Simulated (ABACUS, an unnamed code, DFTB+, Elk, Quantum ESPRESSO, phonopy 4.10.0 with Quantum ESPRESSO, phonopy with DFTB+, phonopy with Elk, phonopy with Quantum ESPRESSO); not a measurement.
# Sn (Fd-3m): zone-centre modes from displaced atoms

Aim: the zone-centre modes of Sn (Fd-3m) from the forces on displaced atoms, in more than one program.

Calculated with Quantum ESPRESSO 7.5; DFT PBE, plane waves, GBRV ultrasoft pseudopotentials (first level).

The database entry behind the starting cell differs from later determinations by our own check (about 0.3 % short, nanocrystals), so it need not match the best structure at ambient conditions.

### Step 1. The starting structure

Symmetry: Fd-3m, No. 227, cubic system. The conventional cell has a = 6.467 Å, b = 6.467 Å, c = 6.467 Å, α = 90.00°, β = 90.00°, γ = 90.00°. Nearest to Sn lie 4 Sn at 2.80 Å.

Coordinates:

```cif
data_structure
_symmetry_space_group_name_H-M 'Fd-3m:1'
_symmetry_Int_Tables_number 227
_cell_length_a 6.4667
_cell_length_b 6.4667
_cell_length_c 6.4667
_cell_angle_alpha 90.000
_cell_angle_beta 90.000
_cell_angle_gamma 90.000
_cell_volume 270.42
loop_
_atom_site_label
_atom_site_type_symbol
_atom_site_symmetry_multiplicity
_atom_site_Wyckoff_symbol
_atom_site_fract_x
_atom_site_fract_y
_atom_site_fract_z
_atom_site_occupancy
Sn1 Sn 8 b 0.00000 0.50000 0.00000 1
```

### Step 2. A first look

A cheap run with smearing and empty bands tells whether the crystal has a gap, which sets the smearing width and the k meshes later on.

This step: DFT PBE, scalar-relativistic, plane waves, PAW; PAW set soft_1 (unnamed code).

File input.yaml:

```yaml
crystal:
  lattice:
    - [-3.2333428, 0.0, 3.2333428]
    - [0.0, 3.2333428, 3.2333428]
    - [-3.2333428, 3.2333428, 0.0]
  atoms:
    - { symbol: Sn, position: [0.5, 0.5, 0.5] }
    - { symbol: Sn, position: [0.25, 0.25, 0.25] }
kpoints:
  mp_grid: { grid: [6, 6, 6] }
hamiltonian:
  xc: pbe
  pseudopotentials: { kind: paw, paw: { folder: soft_1 } }
scf:
  occupations: { method: gaussian, width: 0.1 }
output:
  forces: true
  stress: true
  eigenvalues: true
```

On the command line:

```bash
$ dft run input.yaml --threads 2 --pin off --max-ram 5120MiB --backend cpu --events-out ev --progress --plain --runs-dir out
```

Numbers of over 12 decimals in the logs are rounded to 6 here.

The log of the run:

```text
Engine: dft, x86_64-unknown-linux-gnu
Pseudopotentials: kind: paw
Pseudopotential: Sn, paw, valence charge 14, recommended cutoff 420 eV (normal), soft_1/Sn.paw
Functional definition: PBE
  parameter kappa = 0.804
  parameter beta = 0.066725
  exchange = pbe_x(kappa = kappa, mu = beta*pi^2/3)
  correlation = pbe_c(beta = beta)
Crystal: 2 atoms, lattice volume = 67.606 Å³
Basis set: ecut = 420 eV, 1363 PW (Γ), exchange–correlation on 64×64×64 points (8 copies of the dense FFT grid, shifted against one another)
Bands: 18, of which v1, the nominal top of the filled ones, is band 14 counted from 1 (13 counted from 0)
Symmetry: 48 space group operations
Space group: Fd-3m (ITA 227), of the structure as read, at distance tolerance 4.1e-5 Å
k-points: 16 of 216
Non-local potential: Sn, projectors of the file, l = 0: 2, l = 1: 2, l = 2: 2, l = 3: 1
[...]
E_aug_tail   = 0.000573  (compensation charges beyond the density's cutoff)
  E_ewald      = -2351.022677
  E_smearing   = -0.001441  (= −TS)
  E_closure    = -0.000000  (closes the sum)
  Σ components = -12048.477004   (vs F -12048.477004, Δ=0.00e0)
--- Forces (eV/Å), atoms counted from 1 ---
  atom   1  Sn     0.00000000    -0.00000000     0.00000000
  atom   2  Sn     0.00000000    -0.00000000     0.00000000
  max |Σ_I F_I| component: 5.55e-17 eV/Å
--- Stress (GPa, compression-positive) ---
        3.889950      -0.000000      -0.000000
       -0.000000       3.889950       0.000000
        0.000000      -0.000000       3.889950
  P = ⅓ Tr σ = 3.8900 GPa (38.900 kbar)
--- Band table (eV; the first three rows and the last of 16) ---
  k-point 0: bands = [... 10 lower, -2.6508, 7.4642, 8.1131, 8.1131, 8.1131, 10.1848, 10.1848, 10.1848]
  k-point 1: bands = [... 10 lower, -2.3811, 5.2309, 7.6620, 7.6620, 8.6103, 10.7577, 10.7577, 11.4136]
  k-point 2: bands = [... 10 lower, -1.6392, 2.8860, 7.1005, 7.1005, 8.2121, 11.2458, 11.2458, 13.7022]
  k-point 15: bands = [... 10 lower, 0.5250, 0.5250, 5.0662, 5.0662, 10.3236, 10.3236, 13.4205, 13.4205]
[key lines of the parts left out:]
SCF converged after 6 iterations
Free energy (F): -12048.477004 eV
Fermi energy:    8.024677 eV
```

Wall time 0.53 s (2 threads of AMD EPYC 7B13 (Zen 3), shared host); peak memory 0.35 GiB.

Numbers from this step:

```yaml
pressure: 3.890 GPa
volume_per_atom: 33.80 Å³
gap_on_the_k_mesh: 0 eV
```

No gap opens on this mesh, so smearing is kept; the start stands at 3.9 GPa.

### Step 3. Relaxing the cell, Quantum ESPRESSO PBE

A level has its own equilibrium cell, which is sought here; levels that aren't relaxed below take the first one's cell. Plane waves with GBRV ultrasoft potentials: the basis doesn't move with the atoms and converges with the cutoff.

This step: DFT PBE, plane waves, GBRV ultrasoft pseudopotentials (Quantum ESPRESSO 7.5).

File relax.py:

```python
import os
import numpy as np
from ase.io import read, write
from ase.calculators.espresso import Espresso, EspressoProfile
from ase.constraints import FixSymmetry
from ase.optimize import BFGS
from ase.filters import FrechetCellFilter

def calculator(label):
    return Espresso(profile=EspressoProfile(command='mpirun -n 2 pw.x -nk 2', pseudo_dir=os.path.abspath('pseudo')), directory=label,
                    pseudopotentials={'Sn': 'Sn.upf'}, kpts=(12, 12, 12),
                    input_data=dict(ecutwfc=54.0, ecutrho=324.0, occupations='smearing', smearing='fd', degauss=0.00735, conv_thr=1e-10,
                                    mixing_beta=0.7, electron_maxstep=200, tprnfor=True, tstress=True))

atoms = read('POSCAR')
atoms.set_constraint(FixSymmetry(atoms, symprec=1e-3))
atoms.calc = calculator('relax')
opt = BFGS(FrechetCellFilter(atoms), trajectory='relax.traj')
if not opt.run(fmax=0.002, steps=80):
    raise RuntimeError('relaxation not converged')
print('cell', atoms.cell.cellpar().round(4), 'volume per atom', round(atoms.get_volume() / len(atoms), 4))
```

File POSCAR:

```
Sn
 1.0000000000000000
    -3.2333428000000000    0.0000000000000000    3.2333428000000000
     0.0000000000000000    3.2333428000000000    3.2333428000000000
    -3.2333428000000000    3.2333428000000000    0.0000000000000000
 Sn 
   2
Direct
  0.5000000000000000  0.5000000000000000  0.5000000000000000
  0.2500000000000000  0.2500000000000000  0.2500000000000000
```

On the command line:

```bash
$ python relax.py
```

The log of the run:

```text
[clock times left out]
Step          Energy          fmax
BFGS:    0    -4333.289972        0.544566
BFGS:    1    -4333.306910        0.422937
BFGS:    2    -4333.345372        0.032668
BFGS:    3    -4333.347157        0.001706
cell [ 4.6582  4.6582  4.6582 60.     60.     60.    ] volume per atom 35.7372
```

Step by step:

| step | energy less that of the first step (eV) | volume (Å³) |
| --- | --- | --- |
| 1 | 0.0000 | 67.61 |
| 2 | -0.0169 | 68.40 |
| 3 | -0.0554 | 71.23 |
| 4 | -0.0572 | 71.47 |

| conventional cell, symmetrised | before | after | change |
| --- | --- | --- | --- |
| a (Å) | 6.467 | 6.588 | +1.9 % |
| b (Å) | 6.467 | 6.588 | +1.9 % |
| c (Å) | 6.467 | 6.588 | +1.9 % |
| volume (Å³/atom) | 33.80 | 35.74 | +5.7 % |

The relaxed structure:

```
Sn
1.0
    -3.29387    0.00000    3.29387
     0.00000    3.29387    3.29387
    -3.29387    3.29387    0.00000
Sn
2
Direct
  0.50000 0.50000 0.50000
  0.25000 0.25000 0.25000
```

Worked out from the results:

- volume per atom: 35.74 Å³

The cutoff is raised for this step, since the stress converges more slowly than the forces and a low one would shrink the cell.

### Step 4. Forces on displaced atoms, Quantum ESPRESSO PBE (own cell)

At the zone centre all cells move alike, so single atoms of the unit cell are moved, by 0.02 Å along the few directions that symmetry leaves unlike.

File forces.py:

```python
import os
import numpy as np
from ase.io import read, write
from ase.calculators.espresso import Espresso, EspressoProfile
from glob import glob

def calculator(label):
    return Espresso(profile=EspressoProfile(command='mpirun -n 2 pw.x -nk 2', pseudo_dir=os.path.abspath('pseudo')), directory=label,
                    pseudopotentials={'Sn': 'Sn.upf'}, kpts=(12, 12, 12),
                    input_data=dict(ecutwfc=40.0, ecutrho=240.0, occupations='smearing', smearing='fd', degauss=0.00735, conv_thr=1e-10,
                                    mixing_beta=0.7, electron_maxstep=200, tprnfor=True, tstress=False))

forces = []
for name in sorted(glob('POSCAR-*')):
    atoms = read(name, format='vasp')
    atoms.calc = calculator(name.replace('POSCAR', 'disp'))
    forces.append(atoms.get_forces())
    print(name, 'energy', round(atoms.get_potential_energy(), 6), 'eV  largest force', round(float(abs(forces[-1]).max()), 5), 'eV/A', flush=True)
np.save('forces.npy', np.array(forces))
```

File POSCAR:

```
Sn
 1.0000000000000000
    -3.2938734999999983    0.0000000000000000    3.2938734999999983
     0.0000000000000000    3.2938734999999983    3.2938734999999983
    -3.2938734999999983    3.2938734999999983    0.0000000000000000
 Sn 
   2
Direct
  0.5000000000000000  0.5000000000000000  0.5000000000000000
  0.2500000000000000  0.2500000000000000  0.2500000000000000
```

File displace.py:

```python
import phonopy
from phonopy.interface.calculator import read_crystal_structure, write_supercells_with_displacements

cell, info = read_crystal_structure('POSCAR', interface_mode='vasp')
ph = phonopy.Phonopy(cell, supercell_matrix=[1, 1, 1], primitive_matrix='P')
ph.generate_displacements(distance=0.02)
write_supercells_with_displacements('vasp', ph.supercell, ph.supercells_with_displacements)
ph.save('phonopy_disp.yaml')
print(len(ph.supercells_with_displacements), 'displaced supercells of', len(ph.supercell), 'atoms')
```

On the command line:

```bash
$ python displace.py
$ python forces.py
```

The log of the run:

```text
POSCAR-001 energy -4333.100149 eV  largest force 0.1005 eV/A
```

The largest force component is 0.10 eV/Å. The forces are taken at 40 Ry, well under the cutoff of the relaxation, so they carry a larger basis error.

### Step 5. Force constants by phonopy, Quantum ESPRESSO PBE (own cell)

Forces over shifts give the constants, symmetry fills in the rest, and the drift of the forces is removed so that the acoustic modes vanish at Γ.

File phonons.py:

```python
import numpy as np
import phonopy

ph = phonopy.load('phonopy_disp.yaml', produce_fc=False, is_nac=False)
f = np.load('forces.npy')
ph.forces = f - f.mean(axis=1, keepdims=True)
ph.produce_force_constants()
ph.symmetrize_force_constants()
ph.run_qpoints([[0, 0, 0]])
print('THz', np.round(ph.qpoints.frequencies[0], 3))
ph.set_irreps([0, 0, 0], degeneracy_tolerance=0.05)
ph.show_irreps()
```

On the command line:

```bash
$ python phonons.py
```

The log of the run:

```text
THz [-0.    -0.    -0.     5.409  5.409  5.409]

-------------------------------
  Irreducible representations
-------------------------------
q-point: [0. 0. 0.]
Point group: m-3m
Point group at q-point: m-3m

Original rotation matrices:

     1         2         3         4         5         6
 --------  --------  --------  --------  --------  --------
  1  0  0   1  1  1   0  1  0   0  0 -1   0  0  1  -1  0  0
  0  1  0   0  0 -1   1  0  0   1  1  1  -1 -1 -1   0 -1  0
  0  0  1  -1  0  0  -1 -1 -1   0 -1  0   1  0  0   1  1  1

     7         8         9        10        11        12
 --------  --------  --------  --------  --------  --------
 -1 -1 -1   0 -1  0   0  0  1  -1  0  0  -1 -1 -1   0 -1  0
  0  0  1  -1  0  0   0  1  0   0  0 -1   1  0  0   1  1  1
  0  1  0   0  0 -1  -1 -1 -1   0 -1  0   0  0  1  -1  0  0

    13        14        15        16        17        18
 --------  --------  --------  --------  --------  --------
  1  0  0   1  1  1   0  1  0   0  0 -1  -1 -1 -1   0 -1  0
 -1 -1 -1   0 -1  0   0  0  1  -1  0  0   0  1  0   0  0 -1
  0  1  0   0  0 -1   1  0  0   1  1  1   1  0  0   1  1  1

    19        20        21        22        23        24
 --------  --------  --------  --------  --------  --------
  0  0  1  -1  0  0   0  1  0   0  0 -1   1  0  0   1  1  1
  1  0  0   1  1  1  -1 -1 -1   0 -1  0   0  0  1  -1  0  0
  0  1  0   0  0 -1   0  0  1  -1  0  0  -1 -1 -1   0 -1  0

    25        26        27        28        29        30
 --------  --------  --------  --------  --------  --------
 -1  0  0  -1 -1 -1   0 -1  0   0  0  1   0  0 -1   1  0  0
  0 -1  0   0  0  1  -1  0  0  -1 -1 -1   1  1  1   0  1  0
  0  0 -1   1  0  0   1  1  1   0  1  0  -1  0  0  -1 -1 -1

    31        32        33        34        35        36
 --------  --------  --------  --------  --------  --------
  1  1  1   0  1  0   0  0 -1   1  0  0   1  1  1   0  1  0
[...]
37        38        39        40        41        42
 --------  --------  --------  --------  --------  --------
[...]
43        44        45        46        47        48
 --------  --------  --------  --------  --------  --------
[...]
Transformation matrix:

-0.500  0.000 -0.500
 0.000  0.500  0.500
 0.500  0.500  0.000

Rotation matrices after transformation matrix:

     E        C4       C4^2       C4       C4^2       C2
 --------  --------  --------  --------  --------  --------
[...]
C4^2       C2        C3        C2        C3        C4
 --------  --------  --------  --------  --------  --------
[...]
C3        C2        C3        C4        C3        C4
 --------  --------  --------  --------  --------  --------
[...]
C3        C2        C3        C2        C3        C4
 --------  --------  --------  --------  --------  --------
[...]
i        S4        sgh       S4        sgh       sgd
 --------  --------  --------  --------  --------  --------
[...]
sgh       sgd       S6        sgd       S6        S4
 --------  --------  --------  --------  --------  --------
[...]
0 -1  0  -1  0  0  -1  0  0   0  1  0   1  0  0   0 -1  0
  0  0  1   0  0  1   0 -1  0  -1  0  0   0  1  0   1  0  0

    S6        sgd       S6        S4        S6        S4
 --------  --------  --------  --------  --------  --------
  0  0  1   0  0  1   0  0  1   0  0  1   0 -1  0  -1  0  0
 -1  0  0   0  1  0   1  0  0   0 -1  0   0  0 -1   0  0 -1
  0  1  0   1  0  0   0 -1  0  -1  0  0  -1  0  0   0  1  0

    S6        sgd       S6        sgd       S6        S4
 --------  --------  --------  --------  --------  --------
  0  1  0   1  0  0   0  1  0   1  0  0   0 -1  0  -1  0  0
  0  0 -1   0  0 -1   0  0  1   0  0  1   0  0  1   0  0  1
  1  0  0   0 -1  0  -1  0  0   0  1  0   1  0  0   0 -1  0

Character table:

  1 (  -0.000): T1u
    ( 3,   0.0) ( 1,   0.0) ( 1, 180.0) ( 1,   0.0) ( 1, 180.0) ( 1, 180.0)
    ( 1, 180.0) ( 1, 180.0) ( 0,   0.0) ( 1, 180.0) ( 0,   0.0) ( 1,   0.0)
    ( 0,   0.0) ( 1, 180.0) ( 0,   0.0) ( 1,   0.0) ( 0,   0.0) ( 1,   0.0)
    ( 0,   0.0) ( 1, 180.0) ( 0,   0.0) ( 1, 180.0) ( 0,   0.0) ( 1,   0.0)
    ( 3, 180.0) ( 1, 180.0) ( 1,   0.0) ( 1, 180.0) ( 1,   0.0) ( 1,   0.0)
    ( 1,   0.0) ( 1,   0.0) ( 0,   0.0) ( 1,   0.0) ( 0,   0.0) ( 1, 180.0)
    ( 0,   0.0) ( 1,   0.0) ( 0,   0.0) ( 1, 180.0) ( 0,   0.0) ( 1, 180.0)
    ( 0,   0.0) ( 1,   0.0) ( 0,   0.0) ( 1,   0.0) ( 0,   0.0) ( 1, 180.0)

  4 (   5.409): T2g
    ( 3,   0.0) ( 1, 180.0) ( 1, 180.0) ( 1, 180.0) ( 1, 180.0) ( 1,   0.0)
    ( 1, 180.0) ( 1,   0.0) ( 0,   0.0) ( 1,   0.0) ( 0,   0.0) ( 1, 180.0)
    ( 0,   0.0) ( 1,   0.0) ( 0,   0.0) ( 1, 180.0) ( 0,   0.0) ( 1, 180.0)
    ( 0,   0.0) ( 1,   0.0) ( 0,   0.0) ( 1,   0.0) ( 0,   0.0) ( 1, 180.0)
    ( 3,   0.0) ( 1, 180.0) ( 1, 180.0) ( 1, 180.0) ( 1, 180.0) ( 1,   0.0)
    ( 1, 180.0) ( 1,   0.0) ( 0,   0.0) ( 1,   0.0) ( 0,   0.0) ( 1, 180.0)
    ( 0,   0.0) ( 1,   0.0) ( 0,   0.0) ( 1, 180.0) ( 0,   0.0) ( 1, 180.0)
    ( 0,   0.0) ( 1,   0.0) ( 0,   0.0) ( 1,   0.0) ( 0,   0.0) ( 1, 180.0)
```

Numbers from this step:

- highest optical zone-centre mode (no LO-TO term): 180.4 cm⁻¹
- lowest optical zone-centre mode: 180.4 cm⁻¹

No LO-TO term; unit eigenvectors of the mass-weighted matrix. Modes at Γ:

```csv
mode,frequency (cm⁻¹),symmetry
1,0.0,T1u
2,0.0,T1u
3,0.0,T1u
4,180.4,T2g
5,180.4,T2g
6,180.4,T2g
```

Displacements in mode 6 (180.4 cm⁻¹), the largest set to 1:
```
Sn1  0.00  0.00 -1.00
Sn2  0.00  0.00  1.00
```

The lowest optical mode at Γ lies at 180 cm⁻¹.

### Step 6. Displaced cells, ABACUS PBE

Plane waves with PseudoDojo NC potentials: the basis doesn't move with the atoms and converges with the cutoff.

This step: DFT PBE, scalar-relativistic, plane waves, PseudoDojo norm-conserving pseudopotentials (ABACUS 3.10.1).

File forces.py:

```python
import os
import numpy as np
from ase.io import read, write
import re
import subprocess
from ase.calculators.calculator import Calculator, all_changes
from ase.data import atomic_masses, atomic_numbers
from ase.units import Bohr, GPa
from glob import glob

INPUT = """INPUT_PARAMETERS
calculation scf
basis_type pw
dft_functional pbe
ecutwfc 64.0
pseudo_dir ../pseudo
smearing_method fd
smearing_sigma 0.00735
scf_thr 1e-10
scf_nmax 200
mixing_type broyden
mixing_beta 0.5
symmetry 1
cal_force 1
cal_stress 0
"""
KPT = "K_POINTS\n0\nGamma\n12 12 12 0 0 0\n"


class Abacus(Calculator):
    implemented_properties = ['energy', 'free_energy', 'forces', 'stress']

    def calculate(self, atoms=None, properties=None, system_changes=all_changes):
        super().calculate(atoms, properties, system_changes)
        a, d = self.atoms, self.directory
        elements = list(dict.fromkeys(a.symbols))
        stru = 'ATOMIC_SPECIES\n' + ''.join(f'{e} {atomic_masses[atomic_numbers[e]]:.4f} {e}.upf\n' for e in elements)
        stru += f'\nLATTICE_CONSTANT\n{1 / Bohr:.10f}\n\nLATTICE_VECTORS\n' + ''.join('%.10f %.10f %.10f\n' % tuple(v) for v in a.cell)
        stru += '\nATOMIC_POSITIONS\nDirect\n'
        for e in elements:
            x = a.get_scaled_positions(wrap=False)[a.symbols == e]
            stru += f'\n{e}\n0.0\n{len(x)}\n' + ''.join('%.10f %.10f %.10f 1 1 1\n' % tuple(v) for v in x)
        os.makedirs(d, exist_ok=True)
        for name, text in (('INPUT', INPUT), ('KPT', KPT), ('STRU', stru)):
            open(f'{d}/{name}', 'w').write(text)
        subprocess.run('abacus > abacus.out', shell=True, cwd=d, check=True)
        log = open(f'{d}/OUT.ABACUS/running_scf.log').read()
        if 'convergence has not been achieved' in log:
            raise RuntimeError('SCF not converged')
        rows = lambda head, n, k: np.array([l.split()[-3:] for l in log.split(head)[-1].split('\n') if len(l.split()) == k and re.search(r'\d\.\d', l)][:n], float)
        self.results['energy'] = self.results['free_energy'] = float(re.findall(r'!FINAL_ETOT_IS\s+(\S+)', log)[-1])
        self.results['forces'] = rows('TOTAL-FORCE (eV/Angstrom)', len(a), 4)
        if 'TOTAL-STRESS' in log:
            self.results['stress'] = -rows('TOTAL-STRESS (KBAR)', 3, 3).flat[[0, 4, 8, 5, 2, 1]] * 0.1 * GPa


def calculator(label):
    return Abacus(directory=label)

forces = []
for name in sorted(glob('POSCAR-*')):
    atoms = read(name, format='vasp')
    atoms.calc = calculator(name.replace('POSCAR', 'disp'))
    forces.append(atoms.get_forces())
    print(name, 'energy', round(atoms.get_potential_energy(), 6), 'eV  largest force', round(float(abs(forces[-1]).max()), 5), 'eV/A', flush=True)
np.save('forces.npy', np.array(forces))
```

POSCAR is that of step 4.

displace.py is that of step 4.

On the command line:

```bash
$ python displace.py
$ OMP_NUM_THREADS=2 python forces.py
```

The log of the run:

```text
Info: Local MPI proc number: 1,OpenMP thread number: 2,Total thread number: 2,Local thread limit: 128
```

The run was cut off at its time limit.

The time allotted to this level ran out, so this level gives no phonons.

### Step 7. Forces on displaced atoms, Elk PBE

An all-electron basis needs no pseudopotential; its forces carry a basis error. Each shift is made both ways, which removes forces left at rest.

This step: DFT PBE, all-electron LAPW, scalar-relativistic valence (Elk 11.2.3 (patched)).

File forces.py:

```python
import os
import numpy as np
from ase.io import read, write
from ase.calculators.elk import ELK, ElkProfile
from glob import glob

def calculator(label):
    return ELK(profile=ElkProfile(command='elk', sppath=os.path.abspath('species') + '/'), directory=label, tasks=[0], xctype=20, ngridk=np.array((12, 12, 12)),
               rgkmax=7.0, gmaxvr=14.0, lmaxo=8, lmaxapw=10, stype=3, swidth=0.00367, epspot=1e-8, epsengy=1e-6, maxscl=200, mixtype=3, nempty=6)

forces = []
for name in sorted(glob('POSCAR-*')):
    atoms = read(name, format='vasp')
    atoms.calc = calculator(name.replace('POSCAR', 'disp'))
    forces.append(atoms.get_forces())
    print(name, 'energy', round(atoms.get_potential_energy(), 6), 'eV  largest force', round(float(abs(forces[-1]).max()), 5), 'eV/A', flush=True)
np.save('forces.npy', np.array(forces))
```

POSCAR is that of step 6.

displace.py, as its differences from that of step 6:

```diff
@@ -5,3 +5,3 @@
 ph = phonopy.Phonopy(cell, supercell_matrix=[1, 1, 1], primitive_matrix='P')
-ph.generate_displacements(distance=0.02)
+ph.generate_displacements(distance=0.03, is_plusminus=True)
 write_supercells_with_displacements('vasp', ph.supercell, ph.supercells_with_displacements)
```

The log of the run:

```text
POSCAR-001 energy -336282.468756 eV  largest force 0.15515 eV/A
POSCAR-002 energy -336282.468765 eV  largest force 0.1562 eV/A
```

Worked out from the results:

```yaml
net_force_left_over_by_displaced_cell: 0, 0 eV/Å
```

The largest force component is 0.16 eV/Å.

[end of part 1 of 2]

[Host names and launcher messages were left out of these logs when they were recorded.]

[Logs are printed without paths, hosts, clocks, repeated set-up lines and the standing remarks that a program may print on its own settings, such as how far it seeks lower states.]

[Hosts, paths, dates, database ids (printed as entryN), source tags and the programs' standing remarks are cut or masked in the printed files.]
